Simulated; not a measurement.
**The vacancy V_O (site 1) in NbPO5 (P4/nmm) at charge +2**

Wanted: the geometry of V_O (site 1) at charge +2 in NbPO5 (P4/nmm), and the states that it brings. We take a cell of 56 host atoms with 1 O taken out.

Method: plane-wave PAW DFT, PBEsol; relaxation and single points of a defect supercell at fixed charge in a uniform background.

## (1) The structure

The cell holds 55 atoms: 8 Nb, 8 P and 39 O. Its edges and angles: a = 9.119 Å, b = 9.119 Å, c = 8.146 Å, α = 90.0°, β = 90.0°, γ = 90.0°. It derives from NbPO5 (space group P4/nmm). Nearest the centre at fractional (0.598, 0.402, 0.642): P34 at 1.54 Å, Nb30 at 1.98 Å, O37 at 2.50 Å, O40 at 2.50 Å, O54 at 2.52 Å, O53 at 2.78 Å, O51 at 2.78 Å, O16 at 2.82 Å. The cell carries charge +2.

Coordinates:

```xyz
55
Lattice="6.4483 6.4483 0.0000 -6.4483 6.4483 0.0000 0.0000 0.0000 8.1461" Properties=species:S:1:pos:R:3 pbc="T T T"
Nb   -3.2242    6.4483    0.9018
Nb    3.2242    6.4483    0.9018
Nb    0.0000    3.2242    3.1712
Nb    0.0000    9.6725    3.1712
P     0.0000    0.0000    2.0365
P     0.0000    6.4483    2.0365
P    -3.2242    3.2242    2.0365
P     3.2242    3.2242    2.0365
O     0.0000    5.1904    2.9175
O     0.0000   11.6387    2.9175
O     0.0000    1.2580    2.9175
O     0.0000    7.7063    2.9175
O     0.0000    3.2242    0.8671
O     0.0000    9.6725    0.8671
O    -3.2242    6.4483    3.2059
O     3.2242    6.4483    3.2059
O    -1.9662    3.2242    2.9175
O    -1.9662    9.6725    2.9175
O     1.9662    3.2242    2.9175
O     1.9662    9.6725    2.9175
O    -5.1904    6.4483    1.1555
O     1.2580    6.4483    1.1555
O    -3.2242    8.4145    1.1555
O     3.2242    8.4145    1.1555
O    -3.2242    4.4821    1.1555
O     3.2242    4.4821    1.1555
O    -1.2580    6.4483    1.1555
O     5.1904    6.4483    1.1555
Nb   -3.2242    6.4483    4.9749
Nb    3.2242    6.4483    4.9749
Nb    0.0000    3.2242    7.2442
Nb    0.0000    9.6725    7.2442
P     0.0000    0.0000    6.1096
P     0.0000    6.4483    6.1096
P    -3.2242    3.2242    6.1096
P     3.2242    3.2242    6.1096
O     0.0000    5.1904    6.9906
O     0.0000   11.6387    6.9906
O     0.0000    1.2580    6.9906
O     0.0000    7.7063    6.9906
O     0.0000    3.2242    4.9402
O     0.0000    9.6725    4.9402
O    -3.2242    6.4483    7.2789
O     3.2242    6.4483    7.2789
O    -1.9662    3.2242    6.9906
O    -1.9662    9.6725    6.9906
O     1.9662    3.2242    6.9906
O     1.9662    9.6725    6.9906
O    -5.1904    6.4483    5.2285
O    -3.2242    8.4145    5.2285
O     3.2242    8.4145    5.2285
O    -3.2242    4.4821    5.2285
O     3.2242    4.4821    5.2285
O    -1.2580    6.4483    5.2285
O     5.1904    6.4483    5.2285
```

Screening for the image-charge correction: ε∞ = (4.22, 4.22, 4.06), ε0 = (14.19, 14.19, 7.81), computed on the host (DFPT, PBEsol).

The cell's shortest repeat is 8.1 Å.

## (2) Relaxation, PBEsol

Each atom starts 0.05 Å or so off its site in a random direction: a symmetric start keeps its symmetry, and would miss off-centre moves and Jahn–Teller distortions. Forces are taken at the zone centre alone. The cell holds 2 electrons fewer than the neutral one, with a uniform background that keeps it neutral on the whole.

qp2.relax/input.yaml

```yaml
crystal:
  lattice:
    - [6.44834413, 6.44834413, 0.0]
    - [-6.44834413, 6.44834413, 0.0]
    - [0.0, 0.0, 4.0730385]
  atoms:
    - { symbol: Nb, position: [0.25, 0.75, 0.22141406] }
    - { symbol: Nb, position: [0.75, 0.25, 0.22141406] }
    - { symbol: Nb, position: [0.25, 0.25, 0.77858594] }
    - { symbol: Nb, position: [0.75, 0.75, 0.77858594] }
    - { symbol: P, position: [0.0, 0.0, 0.5] }
    - { symbol: P, position: [0.5, 0.5, 0.5] }
    - { symbol: P, position: [0.0, 0.5, 0.5] }
    - { symbol: P, position: [0.5, 0.0, 0.5] }
    - { symbol: O, position: [0.40245817, 0.40245817, 0.7163047] }
    - { symbol: O, position: [0.90245817, 0.90245817, 0.7163047] }
    - { symbol: O, position: [0.09754183, 0.09754183, 0.7163047] }
    - { symbol: O, position: [0.59754183, 0.59754183, 0.7163047] }
    - { symbol: O, position: [0.25, 0.25, 0.21289873] }
    - { symbol: O, position: [0.75, 0.75, 0.21289873] }
    - { symbol: O, position: [0.25, 0.75, 0.78710127] }
    - { symbol: O, position: [0.75, 0.25, 0.78710127] }
    - { symbol: O, position: [0.09754183, 0.40245817, 0.7163047] }
    - { symbol: O, position: [0.59754183, 0.90245817, 0.7163047] }
    - { symbol: O, position: [0.40245817, 0.09754183, 0.7163047] }
    - { symbol: O, position: [0.90245817, 0.59754183, 0.7163047] }
    - { symbol: O, position: [0.09754183, 0.90245817, 0.2836953] }
    - { symbol: O, position: [0.59754183, 0.40245817, 0.2836953] }
    - { symbol: O, position: [0.40245817, 0.90245817, 0.2836953] }
    - { symbol: O, position: [0.90245817, 0.40245817, 0.2836953] }
    - { symbol: O, position: [0.09754183, 0.59754183, 0.2836953] }
    - { symbol: O, position: [0.59754183, 0.09754183, 0.2836953] }
    - { symbol: O, position: [0.40245817, 0.59754183, 0.2836953] }
    - { symbol: O, position: [0.90245817, 0.09754183, 0.2836953] }
  supercell: [1, 1, 2]
  defects: [{ vacancy: 49 }]
total_charge: 2
basis:
  ecutwfc: 420
  xc_grid: 2
hamiltonian:
  xc: pbesol
kpoints:
  mp_grid: { grid: [1, 1, 1] }
scf:
  occupations: { method: fixed }
  max_iter: 80
output:
  forces: true
  charged_corrections: { epsilon: [4.22, 4.22, 4.06], static_epsilon: [14.19, 14.19, 7.81] }
relax:
  f_tol: 0.02
  max_steps: 80
  random_displacement: { amplitude: 0.05, seed: 8122 }
checkpoint:
  write: "../qp2.relax.run"
  compress: false
  write_wavefunctions: true
  write_every: 100000
```

The run is started by

```bash
> dft run input.yaml --threads 4 --pin off --max-ram 6594MiB --backend cpu --events-out ev --progress --plain --runs-dir out
```

Numbers of over 12 decimals in the logs are rounded to 6 here.

What it wrote:

```text
[... repeated set-up lines and file paths are left out, and long positions are rounded to six places ...]
Engine: dft, aarch64-unknown-linux-gnu
Pseudopotentials: kind: paw
Pseudopotential: Nb, paw, valence charge 13, recommended cutoff 420 eV (normal), Nb.paw
Pseudopotential: P, paw, valence charge 5, recommended cutoff 420 eV (normal), P.paw
Pseudopotential: O, paw, valence charge 6, recommended cutoff 420 eV (normal), O.paw
Functional definition: PBEsol
  exchange = pbesol_x
  correlation = pbesol_c
Crystal: 55 atoms, lattice volume = 677.446 Å³
Basis set: ecut = 420 eV, 13311 PW (Γ), exchange–correlation on 128×128×120 points (8 copies of the dense FFT grid, shifted against one another)
Bands: 243, of which v1, the nominal top of the filled ones, is band 188 counted from 1 (187 counted from 0)
Symmetry: 1 space group operations
k-points: 1
Non-local potential: Nb, projectors of the file, l = 0: 3, l = 1: 2, l = 2: 2, l = 3: 1
Non-local potential: P, projectors of the file, l = 0: 2, l = 1: 2, l = 2: 2
Non-local potential: O, projectors of the file, l = 0: 2, l = 1: 2, l = 2: 1
PAW form: soft (Blöchl's): semilocal exchange-correlation on the pseudo side does not see the compensation charge
PAW frozen core: Nb, regenerated for the run's functional, and the local potential with it (the file was generated under x = pbe(κ = 0.804, μ = 0.219515), c = pbe(β = 0.066725))
PAW frozen core: P, regenerated for the run's functional, and the local potential with it (the file was generated under x = pbe(κ = 0.804, μ = 0.219515), c = pbe(β = 0.066725))
PAW frozen core: O, regenerated for the run's functional, and the local potential with it (the file was generated under x = pbe(κ = 0.804, μ = 0.219515), c = pbe(β = 0.066725))
PAW one-centre angular grid: Nb, 590 points (default); XC on 64 Gauss nodes
PAW one-centre angular grid: P, 110 points (default); XC on 64 Gauss nodes
PAW one-centre angular grid: O, 110 points (default); XC on 64 Gauss nodes
Initial density: superposition of atomic densities (neutral atoms scaled as one to the charged cell's electrons: chi_scale 0, normalization atom), corrected by the library's trained network
Initial wavefunctions: pseudopotential atomic-orbital guess
Functional: x = pbesol(κ = 0.804, μ = 0.123457), c = pbesol(β = 0.046)
SCF iter   1: F=—  HF=-63804.000568 eV  |F-HF|=—  |Δ(HF+E_count)|=         —  Δρ=1.88e-2  dr2=7.26e0  ethr=1.77e-3  ⟨swp⟩=5.0  Hψ=836  notcnv=0  defer=47
preconditioner: auto → Resta (q_TF=auto, 2.473 Å⁻¹)  ε∞=4.6  [insulator: Δε(μ)=1.409 eV  Ē_g=13.201 eV  n_scr=162 (ndim 8)  ℏωp=25.2 eV  f_vac=0.076  ε∞_Penn≈4.6]
SCF iter   2: F=—  HF=-63802.349206 eV  |F-HF|=—  |Δ(HF+E_count)|=    1.65e0  Δρ=8.80e-3  dr2=1.21e0  ethr=1.77e-3  ⟨swp⟩=3.0  Hψ=371  notcnv=0  defer=53
SCF iter   3: F=—  HF=-63802.810344 eV  |F-HF|=—  |Δ(HF+E_count)|=   4.61e-1  Δρ=2.87e-2  dr2=1.11e1  ethr=3.23e-4  ⟨swp⟩=3.0  Hψ=381  notcnv=0  defer=53  recentre
SCF iter   4: F=—  HF=-63802.217408 eV  |F-HF|=—  |Δ(HF+E_count)|=   5.93e-1  Δρ=7.26e-3  dr2=6.09e-1  ethr=3.23e-4  ⟨swp⟩=3.0  Hψ=380  notcnv=0  defer=53
SCF iter   5: F=—  HF=-63802.162950 eV  |F-HF|=—  |Δ(HF+E_count)|=   5.45e-2  Δρ=3.32e-3  dr2=8.16e-2  ethr=1.62e-4  ⟨swp⟩=2.0  Hψ=319  notcnv=0  defer=53
SCF iter   6: F=—  HF=-63802.212302 eV  |F-HF|=—  |Δ(HF+E_count)|=   4.94e-2  Δρ=7.53e-3  dr2=8.74e-1  ethr=2.17e-5  ⟨swp⟩=3.0  Hψ=353  notcnv=0  defer=53  recentre
SCF iter   7: F=—  HF=-63802.151338 eV  |F-HF|=—  |Δ(HF+E_count)|=   6.10e-2  Δρ=1.81e-3  dr2=5.69e-2  ethr=2.17e-5  ⟨swp⟩=3.0  Hψ=358  notcnv=0  defer=53
SCF iter   8: F=—  HF=-63802.171827 eV  |F-HF|=—  |Δ(HF+E_count)|=   2.05e-2  Δρ=1.56e-2  dr2=3.78e0  ethr=1.51e-5  ⟨swp⟩=2.0  Hψ=253  notcnv=0  defer=53  recentre
SCF iter   9: F=—  HF=-63802.151217 eV  |F-HF|=—  |Δ(HF+E_count)|=   2.06e-2  Δρ=1.10e-3  dr2=9.60e-3  ethr=1.51e-5  ⟨swp⟩=2.0  Hψ=194  notcnv=0  defer=53
SCF iter  10: F=—  HF=-63802.153191 eV  |F-HF|=—  |Δ(HF+E_count)|=   1.97e-3  Δρ=1.91e-3  dr2=5.81e-2  ethr=2.55e-6  ⟨swp⟩=2.0  Hψ=248  notcnv=0  defer=53
SCF iter  11: F=—  HF=-63802.152218 eV  |F-HF|=—  |Δ(HF+E_count)|=   9.73e-4  Δρ=8.70e-4  dr2=1.15e-2  ethr=2.55e-6  ⟨swp⟩=2.0  Hψ=194  notcnv=0  defer=53
SCF iter  12: F=—  HF=-63802.152225 eV  |F-HF|=—  |Δ(HF+E_count)|=   6.31e-6  Δρ=1.04e-3  dr2=1.61e-2  ethr=2.55e-6  ⟨swp⟩=2.0  Hψ=194  notcnv=0  defer=53
SCF iter  13: F=—  HF=-63802.152058 eV  |F-HF|=—  |Δ(HF+E_count)|=   1.67e-4  Δρ=8.61e-4  dr2=1.14e-2  ethr=2.55e-6  ⟨swp⟩=2.0  Hψ=204  notcnv=0  defer=53
SCF iter  14: F=—  HF=-63802.151858 eV  |F-HF|=—  |Δ(HF+E_count)|=   2.00e-4  Δρ=7.20e-4  dr2=7.62e-3  ethr=2.55e-6  ⟨swp⟩=2.0  Hψ=219  notcnv=0  defer=53
SCF iter  15: F=—  HF=-63802.151767 eV  |F-HF|=—  |Δ(HF+E_count)|=   9.10e-5  Δρ=5.43e-4  dr2=4.34e-3  ethr=2.03e-6  ⟨swp⟩=2.0  Hψ=194  notcnv=0  defer=53
SCF iter  16: F=—  HF=-63802.151556 eV  |F-HF|=—  |Δ(HF+E_count)|=   2.11e-4  Δρ=2.19e-4  dr2=3.85e-4  ethr=1.16e-6  ⟨swp⟩=2.0  Hψ=194  notcnv=0  defer=53
SCF iter  17: F=—  HF=-63802.151537 eV  |F-HF|=—  |Δ(HF+E_count)|=   1.90e-5  Δρ=1.44e-4  dr2=3.09e-4  ethr=1.02e-7  ⟨swp⟩=2.0  Hψ=280  notcnv=0  defer=53
SCF iter  18: F=—  HF=-63802.151530 eV  |F-HF|=—  |Δ(HF+E_count)|=   6.82e-6  Δρ=4.17e-5  dr2=1.20e-5  ethr=8.22e-8  ⟨swp⟩=2.0  Hψ=194  notcnv=0  defer=53
SCF iter  19: F=-63802.151522 eV  HF=-63802.151529 eV  |F-HF|=6.79e-6  |Δ(HF+E_count)|=   1.23e-6  Δρ=2.81e-5  dr2=8.42e-6  ethr=2.66e-9  ⟨swp⟩=5.0  Hψ=676  notcnv=0
SCF 1 converged in 19 iterations: F = -63802.151522 eV  dr2 = 8.42e-6
  greatest PAW one-centre occupation: 0.998 electrons in one spin orbital (limit 2), on the Nb atom at site 0 (counted from 0), in its partial waves of l = 0
relax step   1: F+E_penalty+E_count = -63802.15152221 eV  Δ(F+E_penalty+E_count) = +0.000e0 eV  max|allowed force component| = 4.307e0 eV/Å  Δτ_max = 0.0000 Å  (19 SCF iters, dr2 threshold 1.00e-5 eV, accepted)
[... the SCF cycles and remarks between the steps are left out from here to the last step ...]
relax step   2: F+E_penalty+E_count = -63804.51916305 eV  Δ(F+E_penalty+E_count) = -2.368e0 eV  max|allowed force component| = 3.613e0 eV/Å  Δτ_max = 0.1979 Å  (9 SCF iters, dr2 threshold 1.00e-4 eV, accepted)
relax step   3: F+E_penalty+E_count = -63805.59449539 eV  Δ(F+E_penalty+E_count) = -1.075e0 eV  max|allowed force component| = 3.812e0 eV/Å  Δτ_max = 0.1934 Å  (8 SCF iters, dr2 threshold 1.00e-4 eV, accepted)
relax step   4: F+E_penalty+E_count = -63806.29847811 eV  Δ(F+E_penalty+E_count) = -7.040e-1 eV  max|allowed force component| = 2.182e0 eV/Å  Δτ_max = 0.2000 Å  (7 SCF iters, dr2 threshold 1.00e-4 eV, accepted)
[...]
relax step   9: F+E_penalty+E_count = -63808.55617503 eV  Δ(F+E_penalty+E_count) = -4.770e-1 eV  max|allowed force component| = 1.282e0 eV/Å  Δτ_max = 0.1469 Å  (7 SCF iters, dr2 threshold 1.00e-4 eV, accepted)
relax step  10: F+E_penalty+E_count = -63808.54424467 eV  Δ(F+E_penalty+E_count) = +1.193e-2 eV  max|allowed force component| = 2.051e0 eV/Å  Δτ_max = 0.2000 Å  (8 SCF iters, dr2 threshold 1.00e-4 eV, rejected (line search))
relax step  11: F+E_penalty+E_count = -63808.79816365 eV  Δ(F+E_penalty+E_count) = -2.420e-1 eV  max|allowed force component| = 6.188e-1 eV/Å  Δτ_max = 0.0987 Å  (11 SCF iters, accepted)
relax step  12: F+E_penalty+E_count = -63808.84076792 eV  Δ(F+E_penalty+E_count) = -4.260e-2 eV  max|allowed force component| = 1.667e-1 eV/Å  Δτ_max = 0.1000 Å  (6 SCF iters, dr2 threshold 8.91e-5 eV, accepted)
relax step  13: F+E_penalty+E_count = -63808.86062406 eV  Δ(F+E_penalty+E_count) = -1.986e-2 eV  max|allowed force component| = 2.139e-1 eV/Å  Δτ_max = 0.0704 Å  (8 SCF iters, dr2 threshold 2.02e-6 eV, accepted)
relax step  14: F+E_penalty+E_count = -63808.87166237 eV  Δ(F+E_penalty+E_count) = -1.104e-2 eV  max|allowed force component| = 2.975e-1 eV/Å  Δτ_max = 0.1011 Å  (8 SCF iters, dr2 threshold 3.32e-6 eV, accepted)
relax step  15: F+E_penalty+E_count = -63808.88644811 eV  Δ(F+E_penalty+E_count) = -1.479e-2 eV  max|allowed force component| = 5.289e-2 eV/Å  Δτ_max = 0.0452 Å  (5 SCF iters, dr2 threshold 8.85e-5 eV, accepted)
relax step  16: F+E_penalty+E_count = -63808.88647108 eV  Δ(F+E_penalty+E_count) = -2.296e-5 eV  max|allowed force component| = 5.160e-2 eV/Å  Δτ_max = 0.0000 Å  (6 SCF iters, accepted)
relax step  17: F+E_penalty+E_count = -63808.88898866 eV  Δ(F+E_penalty+E_count) = -2.518e-3 eV  max|allowed force component| = 7.452e-2 eV/Å  Δτ_max = 0.0254 Å  (9 SCF iters, accepted)
relax step  18: F+E_penalty+E_count = -63808.88965821 eV  Δ(F+E_penalty+E_count) = -6.696e-4 eV  max|allowed force component| = 3.279e-2 eV/Å  Δτ_max = 0.0192 Å  (6 SCF iters, dr2 threshold 5.29e-6 eV, accepted)
relax step  19: F+E_penalty+E_count = -63808.88986105 eV  Δ(F+E_penalty+E_count) = -2.028e-4 eV  max|allowed force component| = 2.685e-2 eV/Å  Δτ_max = 0.0066 Å  (8 SCF iters, accepted)
SCF iter   1: F=—  HF=-63808.888203 eV  |F-HF|=—  |Δ(HF+E_count)|=         —  Δρ=2.78e-4  dr2=2.82e-4  ethr=6.57e-7  ⟨swp⟩=4.0  Hψ=487  notcnv=0  defer=53
SCF iter   2: F=—  HF=-63808.888143 eV  |F-HF|=—  |Δ(HF+E_count)|=   5.99e-5  Δρ=1.49e-4  dr2=8.12e-5  ethr=7.49e-8  ⟨swp⟩=2.0  Hψ=371  notcnv=0  defer=53
SCF iter   3: F=—  HF=-63808.889988 eV  |F-HF|=—  |Δ(HF+E_count)|=   1.84e-3  Δρ=8.11e-5  dr2=3.45e-5  ethr=2.16e-8  ⟨swp⟩=3.0  Hψ=329  notcnv=0  defer=53
SCF iter   4: F=—  HF=-63808.889982 eV  |F-HF|=—  |Δ(HF+E_count)|=   5.28e-6  Δρ=1.91e-5  dr2=2.56e-6  ethr=9.18e-9  ⟨swp⟩=3.0  Hψ=338  notcnv=0  defer=53
SCF iter   5: F=—  HF=-63808.889982 eV  |F-HF|=—  |Δ(HF+E_count)|=   1.67e-7  Δρ=9.98e-6  dr2=6.48e-7  ethr=6.82e-10  ⟨swp⟩=3.0  Hψ=348  notcnv=0  defer=53
SCF iter   6: F=—  HF=-63808.889982 eV  |F-HF|=—  |Δ(HF+E_count)|=  7.28e-11  Δρ=3.88e-6  dr2=1.10e-7  ethr=1.72e-10  ⟨swp⟩=2.0  Hψ=320  notcnv=0  defer=53
SCF iter   7: F=-63808.889982 eV  HF=-63808.889982 eV  |F-HF|=3.47e-9  |Δ(HF+E_count)|=   1.34e-8  Δρ=1.71e-6  dr2=2.30e-8  ethr=2.66e-11  ⟨swp⟩=5.0  Hψ=746  notcnv=0
SCF 20 converged in 7 iterations: F = -63808.889982 eV  dr2 = 2.30e-8
relax step  20: F+E_penalty+E_count = -63808.88998231 eV  Δ(F+E_penalty+E_count) = -1.213e-4 eV  max|allowed force component| = 9.485e-3 eV/Å  Δτ_max = 0.0024 Å  (7 SCF iters, accepted)
NSCF: frozen V_eff on 1 k-points
the band table was solved once a step of the walk had ended and its energy, with any forces and stress, was formed, with the checks that follow a solve (1137 applications of the Hamiltonian). They found nothing against the state; [...]
SCF converged after 7 iterations
Free energy (F): -63808.889982 eV
Harris-Foulkes:  -63808.889982 eV  (|F-HF|=3.47e-9)
Internal energy: -63808.889982 eV  (E = F + TS)
E sigma→0 (E₀):  -63808.889982 eV
Fermi energy:    5.523779 eV
--- Per-component energies (eV) ---
  E_band       = -2484.698448
  E_kinetic    = 10603.168705
  E_local      = -26105.779399  (includes V_loc(G=0)·N_el)
  E_nonlocal   = 3057.303749
  E_hartree    = 9045.513139
  E_xc         = -4707.873906
  E_vxc        = -5807.128098  (∫ρ·V_xc dr)
  E_paw        = -34516.058047  (= ΣΔE_a)
  E_vpaw       = -2323.386453  (= ΣTr[D̂ρ^β])
  E_aug_tail   = 0.096834  (compensation charges beyond the density's cutoff)
  E_ewald      = -21188.515726
  E_core_change = 3.254668  (= ΣΔE_core)
  E_smearing   = -0.000000  (= −TS)
  E_closure    = -0.000000  (closes the sum)
  E_deformation_potential = 28.252615  (in the stress; not in F)
  Σ components = -63808.889982   (vs F -63808.889982, Δ=0.00e0)
--- Forces (eV/Å), atoms counted from 1 ---
  atom   1  Nb    -0.00347599     0.00058079     0.00302749
  atom   2  Nb     0.00143139     0.00041101     0.00767400
  [... 9 atoms left out ...]
  atom  12  O     -0.00001759     0.00063997     0.00015871
  [... 3 atoms left out ...]
  atom  16  O      0.00369379     0.00002612     0.00196755
  [... 13 atoms left out ...]
  atom  30  Nb    -0.00667682    -0.00049526    -0.00602892
  [... 3 atoms left out ...]
  atom  34  P      0.00473061    -0.00023741    -0.00105789
  [... 2 atoms left out ...]
  atom  37  O     -0.00155508     0.00164166    -0.00088740
  [... 2 atoms left out ...]
  atom  40  O     -0.00151343    -0.00171263    -0.00049919
  [... 3 atoms left out ...]
  atom  44  O      0.00158039     0.00010828     0.00189146
  [... 6 atoms left out ...]
  atom  51  O      0.00038593     0.00298111     0.00110540
  [... 1 atom left out ...]
  atom  53  O     -0.00020467    -0.00298707     0.00134920
  atom  54  O      0.00254181    -0.00012497    -0.00063702
  [... 1 atom left out ...]
  max |Σ_I F_I| component: 2.51e-5 eV/Å
--- Charged-cell corrections in eV (Makov–Payne, q = +2.000 e, ε = [14.190, 14.190, 7.810]) ---
  F (periodic)     = -63808.889982  (uncorrected; the corrections below are reported, never added to it)
  E_corr1          = +0.790492  (monopole, q²α_M/2ε̄L, of the cell on which ε is isotropic)
  F Makov-Payne    = -63808.099490  (F + E_corr1; no measured alignment; for a localised charge, not one spread in a band: unchecked)
  no potential alignment in this run, which stands beside a crystal: run the host's input off dft write-host-input, and read the two finished runs by dft place-levels (neither reads a slab, a wire or a sheet, whose cell leaves a vacuum)
--- Band table (eV) ---
  k-point 0: bands = ["-49.8997", "-49.5914", "-49.2976", "-49.1596", [... 235 left out ...] "15.4041", "15.5524", "15.5783", "15.6154"]
--- Relaxed structure (20 steps of the walk, 19 accepted, 0 SCFs on fresh bases) ---
  F+E_penalty+E_count = -63808.88998231 eV   max|allowed force component| = 9.485e-3 eV/Å
  atoms:
    - { symbol: Nb, position: [0.255970, 0.744158, 0.126423] }
    - { symbol: Nb, position: [0.751577, 0.248549, 0.100265] }
    [... 9 atoms left out ...]
    - { symbol: O, position: [0.611090, 0.584835, 0.374276] }
    [... 3 atoms left out ...]
    - { symbol: O, position: [0.731736, 0.268381, 0.409851] }
    [... 13 atoms left out ...]
    - { symbol: Nb, position: [0.768741, 0.231434, 0.616115] }
    [... 3 atoms left out ...]
    - { symbol: P, position: [0.425509, 0.574748, 0.815136] }
    [... 2 atoms left out ...]
    - { symbol: O, position: [0.392327, 0.416106, 0.858141] }
    [... 2 atoms left out ...]
    - { symbol: O, position: [0.584171, 0.607649, 0.858341] }
    [... 3 atoms left out ...]
    - { symbol: O, position: [0.734426, 0.265696, 0.882188] }
    [... 6 atoms left out ...]
    - { symbol: O, position: [0.895791, 0.405338, 0.642320] }
    [... 1 atom left out ...]
    - { symbol: O, position: [0.595039, 0.104117, 0.642328] }
    - { symbol: O, position: [0.396867, 0.603623, 0.630328] }
    [... 1 atom left out ...]
```

Elapsed: 62 s, on 4 threads of Arm Neoverse V2, shared host; peak memory 0.85 GiB.

Relaxation path:

```tsv
step	energy less that of the first step (eV)	largest force component (eV/Å)
1	0.0000	4.3068
2	-2.3676	3.6132
3	-3.4430	3.8124
4	-4.1470	2.1817
5	-4.6060	0.6120
6	-4.8467	0.7575
7	-5.2456	1.5631
8	-5.9277	1.8706
9	-6.4047	1.2824
10	-6.3927	2.0513
11	-6.6466	0.6188
12	-6.6892	0.1667
13	-6.7091	0.2139
14	-6.7201	0.2975
15	-6.7349	0.0529
16	-6.7349	0.0516
17	-6.7375	0.0745
18	-6.7381	0.0328
19	-6.7383	0.0268
20	-6.7385	0.0095
```

Relaxation step 10 was tried and not accepted.

The atoms that moved most (Å, from the sites as typed, ahead of the random displacement, the mean shift of all atoms taken out):

```tsv
atom	dx	dy	dz	length
P34	-0.966	0.001	0.536	1.104
O43	0.808	0.001	0.020	0.808
O16	-0.239	0.000	0.138	0.277
O27	0.037	0.001	0.262	0.265
Nb30	0.237	0.000	0.050	0.243
O55	0.158	0.002	-0.180	0.239
O44	-0.205	0.000	-0.087	0.223
O41	-0.015	-0.220	-0.023	0.222
```

The largest force component ends at 0.0095 eV/Å, within the tolerance of 0.02 eV/Å. The energy fell by 6.74 eV, counted from the randomly displaced start.

The atoms nearest to the centre after the run:

```tsv
atom	distance (Å)
Nb30	2.217
O16	2.562
O37	2.573
O40	2.574
O54	2.593
P34	2.631
O44	2.636
O51	2.720
O53	2.721
O9	2.744
O12	2.745
```

Among the atoms that came to bonding distance: P34–O43 1.59 Å (from 3.43).

[end of part 1 of 2]

[Logs are printed without paths, hosts, clocks, repeated set-up lines and the standing remarks that a program may print on its own settings, such as how far it seeks lower states.]

[Hosts, paths, dates, database ids (printed as entryN), source tags and the programs' standing remarks are cut or masked in the printed files.]

[A defect's name tells the site on which it was built; relaxed atoms can leave that site.]

[For some hosts the program warned that the k-mesh of the response run may be too coarse for force constants and the static dielectric constant; such warnings are not shown here.]
